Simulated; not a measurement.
**Molecular dynamics of glassy 58SiO2-11Na2O-13BaO-18CaO (mol %) (102 atoms)**

Wanted: a short trajectory of glassy 58SiO2-11Na2O-13BaO-18CaO (mol %) (102 atoms) with its pair distributions.

Main program and level: unnamed code; Kohn-Sham DFT, PBE, PAW (set soft_2), plane waves.

## (1) Starting point

The cell holds 102 atoms: 22 Si, 8 Na, 5 Ba, 7 Ca and 60 O. Cell: a = 11.396 Å, b = 11.396 Å, c = 11.396 Å, α = 90.0°, β = 90.0°, γ = 90.0°. 102 atoms (22 Si, 8 Na, 5 Ba, 7 Ca, 60 O) placed at random at 3.02 g/cm³, melted at 4000 K for 10 ps at fixed volume with the Morse and Coulomb pair potential with partial charges (Pedone, Malavasi, Menziani, Cormack and Segre, J. Phys. Chem. B 110, 11780 (2006)). Quenched from 4000 K to 300 K at 50 K/ps and fixed volume, held 10 ps at zero pressure.

Before any run, some limits are plain. The quench rate of 50 K/ps far exceeds what a furnace or splat quench reaches, so expect more defects and frozen-in strain than in a real sample. The starting topology of bonds comes from the classical model. The Brillouin zone is sampled at Γ only, in a cell whose shortest periodic width is 11 Å. The levels lack spin–orbit coupling, which is large for the heavy elements here.

## (2) Single point at the start

A single point comes first, to see the forces before anything moves.

input.yaml

```yaml
crystal:
  lattice:
    - [11.39575, 0.0, 0.0]
    - [0.0, 11.39575, 0.0]
    - [0.0, 0.0, 11.39575]
  atoms:
    - { symbol: Si, position: [0.45292, 0.57218, 0.96812] }
    - { symbol: Si, position: [0.64082, 0.91683, 0.33929] }
    - { symbol: Si, position: [0.78261, 0.10787, 0.48856] }
    - { symbol: Si, position: [0.21488, 0.61838, 0.64231] }
    - { symbol: Si, position: [0.79737, 0.04642, 0.8984] }
    - { symbol: Si, position: [0.62128, 0.2247, 0.16479] }
    - { symbol: Si, position: [0.26546, 0.48464, 0.40424] }
    - { symbol: Si, position: [0.92807, 0.83081, 0.78122] }
    - { symbol: Si, position: [0.59131, 0.49054, 0.17878] }
    - { symbol: Si, position: [0.39364, 0.8187, 0.07449] }
    - { symbol: Si, position: [0.87312, 0.73098, 0.01815] }
    - { symbol: Si, position: [0.64562, 0.1926, 0.71695] }
    - { symbol: Si, position: [0.95892, 0.67879, 0.55057] }
    - { symbol: Si, position: [0.65889, 0.89145, 0.07274] }
    - { symbol: Si, position: [0.19792, 0.53595, 0.90879] }
    - { symbol: Si, position: [0.38481, 0.11417, 0.78123] }
    - { symbol: Si, position: [0.36406, 0.71765, 0.33287] }
    - { symbol: Si, position: [0.16818, 0.08264, 0.31831] }
    - { symbol: Si, position: [0.57626, 0.73641, 0.50294] }
    - { symbol: Si, position: [0.85853, 0.48222, 0.13197] }
    - { symbol: Si, position: [0.03567, 0.31529, 0.97961] }
    - { symbol: Si, position: [0.44739, 0.08343, 0.32227] }
    - { symbol: Na, position: [0.02176, 0.90037, 0.44757] }
    - { symbol: Na, position: [0.49594, 0.7838, 0.79697] }
    - { symbol: Na, position: [0.9906, 0.41084, 0.68342] }
    - { symbol: Na, position: [0.24168, 0.32754, 0.75937] }
    - { symbol: Na, position: [0.88076, 0.99823, 0.18024] }
    - { symbol: Na, position: [0.73549, 0.89478, 0.62428] }
    - { symbol: Na, position: [0.45394, 0.08931, 0.00442] }
    - { symbol: Na, position: [0.66307, 0.5525, 0.71329] }
    - { symbol: Ba, position: [0.04666, 0.11592, 0.68727] }
    - { symbol: Ba, position: [0.34284, 0.92198, 0.56562] }
    - { symbol: Ba, position: [0.30462, 0.29109, 0.13159] }
    - { symbol: Ba, position: [0.55283, 0.38866, 0.48617] }
    - { symbol: Ba, position: [0.09769, 0.70732, 0.21329] }
    - { symbol: Ca, position: [0.08359, 0.9958, 0.03247] }
    - { symbol: Ca, position: [0.26752, 0.22502, 0.50377] }
    - { symbol: Ca, position: [0.67061, 0.37647, 0.91205] }
    - { symbol: Ca, position: [0.00364, 0.37294, 0.41804] }
    - { symbol: Ca, position: [0.94329, 0.20878, 0.22003] }
    - { symbol: Ca, position: [0.77436, 0.59717, 0.39823] }
    - { symbol: Ca, position: [0.23984, 0.82522, 0.866] }
    - { symbol: O, position: [0.56143, 0.82288, 0.60945] }
    - { symbol: O, position: [0.87601, 0.47642, 0.26862] }
    - { symbol: O, position: [0.93309, 0.73503, 0.43007] }
    - { symbol: O, position: [0.7206, 0.4767, 0.09472] }
    - { symbol: O, position: [0.87591, 0.01357, 0.54015] }
    - { symbol: O, position: [0.18074, 0.03916, 0.45259] }
    - { symbol: O, position: [0.05148, 0.8913, 0.79002] }
    - { symbol: O, position: [0.25113, 0.78205, 0.36498] }
    - { symbol: O, position: [0.33858, 0.57968, 0.32181] }
    - { symbol: O, position: [0.90625, 0.76364, 0.65521] }
    - { symbol: O, position: [0.64373, 0.33444, 0.71998] }
    - { symbol: O, position: [0.09888, 0.67341, 0.58193] }
    - { symbol: O, position: [0.74607, 0.2, 0.18089] }
    - { symbol: O, position: [0.13981, 0.49408, 0.34539] }
    - { symbol: O, position: [0.12889, 0.42167, 0.96421] }
    - { symbol: O, position: [0.66679, 0.80576, 0.41283] }
    - { symbol: O, position: [0.99631, 0.29498, 0.84971] }
    - { symbol: O, position: [0.621, 0.58454, 0.26637] }
    - { symbol: O, position: [0.40586, 0.7024, 0.98171] }
    - { symbol: O, position: [0.40232, 0.76873, 0.20782] }
    - { symbol: O, position: [0.89534, 0.73788, 0.88119] }
    - { symbol: O, position: [0.34287, 0.19867, 0.88465] }
    - { symbol: O, position: [0.90629, 0.08362, 0.96681] }
    - { symbol: O, position: [0.58632, 0.35787, 0.23432] }
    - { symbol: O, position: [0.45242, 0.73204, 0.43838] }
    - { symbol: O, position: [0.94439, 0.84139, 0.06547] }
    - { symbol: O, position: [0.69934, 0.15, 0.59157] }
    - { symbol: O, position: [0.89669, 0.61362, 0.09622] }
    - { symbol: O, position: [0.70208, 0.99362, 0.99078] }
    - { symbol: O, position: [0.91303, 0.54674, 0.54025] }
    - { symbol: O, position: [0.07383, 0.00834, 0.24626] }
    - { symbol: O, position: [0.48722, 0.51577, 0.09221] }
    - { symbol: O, position: [0.83024, 0.93458, 0.81011] }
    - { symbol: O, position: [0.51844, 0.8794, 0.05538] }
    - { symbol: O, position: [0.33725, 0.50237, 0.91082] }
    - { symbol: O, position: [0.62273, 0.61594, 0.53299] }
    [... 18 atom lines left out ...]
    - { symbol: O, position: [0.08921, 0.21491, 0.05117] }
    - { symbol: O, position: [0.17099, 0.64394, 0.98233] }
    - { symbol: O, position: [0.11337, 0.32821, 0.57526] }
    - { symbol: O, position: [0.28055, 0.89034, 0.04751] }
    - { symbol: O, position: [0.68012, 0.90767, 0.20549] }
    - { symbol: O, position: [0.72876, 0.77393, 0.03619] }
kpoints:
  mp_grid: { grid: [1, 1, 1] }
hamiltonian:
  xc: pbe
scf:
  occupations: { method: fermi_dirac, width: 0.078 }
output:
  forces: true
```

Command:

```console
$ dft run input.yaml --threads 4 --pin off --max-ram 8192MiB --backend cpu --events-out ev --progress --plain --runs-dir out
```

Numbers of over 12 decimals in the logs are rounded to 6 here.

The program printed:

```text
Engine: dft, aarch64-unknown-linux-gnu
Pseudopotentials: kind: paw
Pseudopotential: Si, paw, valence charge 4, recommended cutoff 420 eV (normal), Si.paw
Pseudopotential: Na, paw, valence charge 9, recommended cutoff 420 eV (normal), Na.paw
Pseudopotential: Ba, paw, valence charge 10, recommended cutoff 420 eV (normal), Ba.paw
Pseudopotential: Ca, paw, valence charge 10, recommended cutoff 420 eV (normal), Ca.paw
Pseudopotential: O, paw, valence charge 6, recommended cutoff 420 eV (normal), O.paw
[... 5 lines on functional and potentials left out ...]
Crystal: 102 atoms, lattice volume = 1479.888 Å³
Basis set: ecut = 420 eV, 28887 PW (Γ), exchange–correlation on 160×160×160 points (8 copies of the dense FFT grid, shifted against one another)
Bands: 422, of which v1, the nominal top of the filled ones, is band 320 counted from 1 (319 counted from 0)
Symmetry: 1 space group operations
Space group: P1 (ITA 1), of the structure as read, at distance tolerance 1.1e-4 Å
k-points: 1
[... 11 lines on functional and potentials left out ...]
Initial density: superposition of atomic densities (neutral atoms: chi_scale 0, normalization atom), corrected by the library's trained network
Initial wavefunctions: pseudopotential atomic-orbital guess
Functional: x = pbe(κ = 0.804, μ = 0.219515), c = pbe(β = 0.066725)
SCF iter   1: F=—  HF=-102507.557838 eV  |F-HF|=—  |Δ(HF+E_count)|=         —  Δρ=2.10e-3  dr2=8.09e-2  ethr=1.77e-3  ⟨swp⟩=7.0  Hψ=2121  notcnv=0  defer=70
preconditioner: auto → Resta (q_TF=auto, 2.373 Å⁻¹)  ε∞=3.1  [insulator: Δε(μ)=2.904 eV  Ē_g=16.163 eV  σ=0.078 eV  W_gap=1.00  n_scr=340 (ndim 8)  ℏωp=23.6 eV  f_vac=0.120  D(μ)=0.00/eV (n_scr^D=0)  ε∞_Penn≈3.1]
SCF iter   2: F=—  HF=-102507.564614 eV  |F-HF|=—  |Δ(HF+E_count)|=   6.78e-3  Δρ=1.20e-3  dr2=2.02e-2  ethr=1.26e-5  ⟨swp⟩=2.0  Hψ=706  notcnv=0  defer=70
SCF iter   3: F=—  HF=-102507.567457 eV  |F-HF|=—  |Δ(HF+E_count)|=   2.84e-3  Δρ=5.34e-4  dr2=6.75e-3  ethr=3.16e-6  ⟨swp⟩=2.0  Hψ=548  notcnv=0  defer=19
automatic band count: iteration 3 solves 371 bands in place of 422: the levels show a gap, and the empty bands left out lie too high to hold charge; the band table lists the bands solved (type scf.n_extra_bands for more)
SCF iter   4: F=—  HF=-102507.569102 eV  |F-HF|=—  |Δ(HF+E_count)|=   1.64e-3  Δρ=2.67e-4  dr2=1.10e-3  ethr=1.05e-6  ⟨swp⟩=2.0  Hψ=524  notcnv=0  defer=19
SCF iter   5: F=—  HF=-102507.569119 eV  |F-HF|=—  |Δ(HF+E_count)|=   1.68e-5  Δρ=1.09e-4  dr2=2.04e-4  ethr=1.72e-7  ⟨swp⟩=2.0  Hψ=548  notcnv=0  defer=19
SCF iter   6: F=—  HF=-102507.569193 eV  |F-HF|=—  |Δ(HF+E_count)|=   7.46e-5  Δρ=3.78e-5  dr2=2.78e-5  ethr=3.19e-8  ⟨swp⟩=2.0  Hψ=548  notcnv=0  defer=19
SCF iter   7: F=—  HF=-102507.568733 eV  |F-HF|=—  |Δ(HF+E_count)|=   4.61e-4  Δρ=1.93e-5  dr2=5.83e-6  ethr=4.35e-9  ⟨swp⟩=2.0  Hψ=690  notcnv=0  defer=35
SCF iter   8: F=—  HF=-102507.568735 eV  |F-HF|=—  |Δ(HF+E_count)|=   2.98e-6  Δρ=6.52e-6  dr2=8.69e-7  ethr=9.11e-10  ⟨swp⟩=2.0  Hψ=550  notcnv=0  defer=35
SCF iter   9: F=—  HF=-102507.568737 eV  |F-HF|=—  |Δ(HF+E_count)|=   1.09e-6  Δρ=3.97e-6  dr2=2.15e-7  ethr=1.36e-10  ⟨swp⟩=2.0  Hψ=625  notcnv=0  defer=35
SCF iter  10: F=-102507.568737 eV  HF=-102507.568737 eV  |F-HF|=1.39e-8  |Δ(HF+E_count)|=   4.02e-8  Δρ=1.38e-6  dr2=2.96e-8  ethr=1.56e-11  ⟨swp⟩=4.0  Hψ=1192  notcnv=0
SCF 1 converged in 10 iterations: F = -102507.568737 eV  dr2 = 2.96e-8
  greatest PAW one-centre occupation: 0.999 electrons in one spin orbital (limit 2), on the Na atom at site 24 (counted from 0), in its partial waves of l = 0
SCF converged after 10 iterations
Free energy (F): -102507.568737 eV
Harris-Foulkes:  -102507.568737 eV  (|F-HF|=1.39e-8)
Internal energy: -102507.568737 eV  (E = F + TS)
E sigma→0 (E₀):  -102507.568737 eV
Entropy (-TS):   -0.000000 eV (-0.000 meV/atom)
Fermi energy:    6.650243 eV
--- Per-component energies (eV) ---
  E_band       = -4168.278958
  E_kinetic    = 15490.233376
  E_local      = -46647.492297  (includes V_loc(G=0)·N_el)
  E_nonlocal   = 5083.735282
  E_hartree    = 17087.666424
  E_xc         = -7839.652045
  E_vxc        = -9066.524466  (∫ρ·V_xc dr)
  E_paw        = -55059.412327  (= ΣΔE_a)
  E_vpaw       = -3203.712575  (= ΣTr[D̂ρ^β])
  E_aug_tail   = 0.152207  (compensation charges beyond the density's cutoff)
  E_ewald      = -30622.799358
  E_smearing   = -0.000000  (= −TS)
  E_closure    = -0.000000  (closes the sum)
  Σ components = -102507.568737   (vs F -102507.568737, Δ=0.00e0)
--- Forces (eV/Å), atoms counted from 1 ---
  atom   1  Si    -0.44620561    -1.70760214    -1.95260912
  atom   2  Si     0.01680178     3.50483780     0.15657530
  atom   3  Si     3.60107137    -0.72388822    -1.45425577
  atom   4  Si    -0.86826097     0.37887548     1.13941633
  atom   5  Si    -1.22194027    -0.83689229    -1.36745763
  atom   6  Si    -3.89188222     3.36993908     1.20650519
  atom   7  Si    -0.73253966     2.48604705    -0.10150124
  atom   8  Si    -0.46918593     0.34952630    -0.12766627
  atom   9  Si     3.33182899    -2.51716229    -0.92162391
  atom  10  Si     1.06336148    -2.81934734     2.03602524
  atom  11  Si    -2.41434682     2.36383857     1.28532778
  atom  12  Si     1.68013937     1.28184691    -1.28839822
  atom  13  Si     1.92578912    -1.45522046     1.22162407
  atom  14  Si    -0.44963434    -2.60278860    -2.36275051
[...]
atom 101  O      1.64698988     0.65966445     2.11609118
  atom 102  O      0.89968792    -1.58163164    -0.51534739
  max |Σ_I F_I| component: 1.48e-4 eV/Å
```

Elapsed: 16 s, on 4 threads of Arm Neoverse V2, shared host; peak memory 2 GiB.

Numbers from this run:

```yaml
free_energy: -102507.5687 eV
free_energy_per_atom: -1004.9762 eV/atom
scf_cycles: 10
r_m_s_force_component: 1.454 eV/Å
longest_force: 7.74 eV/Å
fermi_energy: 6.65 eV
```

The r.m.s. force component of 1.5 eV/Å sets the starting point.

Length of the force by element:

| element | coordination | atoms | mean length of the force (eV/Å) | spread | least | most |
| --- | --- | --- | --- | --- | --- | --- |
| Ba | all | 5 | 0.910 | 0.178 | 0.708 | 1.22 |
| Ca | all | 7 | 1.18 | 0.368 | 0.612 | 1.67 |
| Na | all | 8 | 0.728 | 0.429 | 0.224 | 1.62 |
| O | all | 60 | 2.37 | 1.23 | 0.438 | 7.74 |
| Si | all | 22 | 2.77 | 1.13 | 0.599 | 5.29 |

(Continued in part 2 of 3.)

[Logs are printed without paths, hosts, clocks, repeated set-up lines and the standing remarks that a program may print on its own settings, such as how far it seeks lower states.]

[Hosts, paths, dates, database ids (printed as entryN), source tags and the programs' standing remarks are cut or masked in the printed files.]
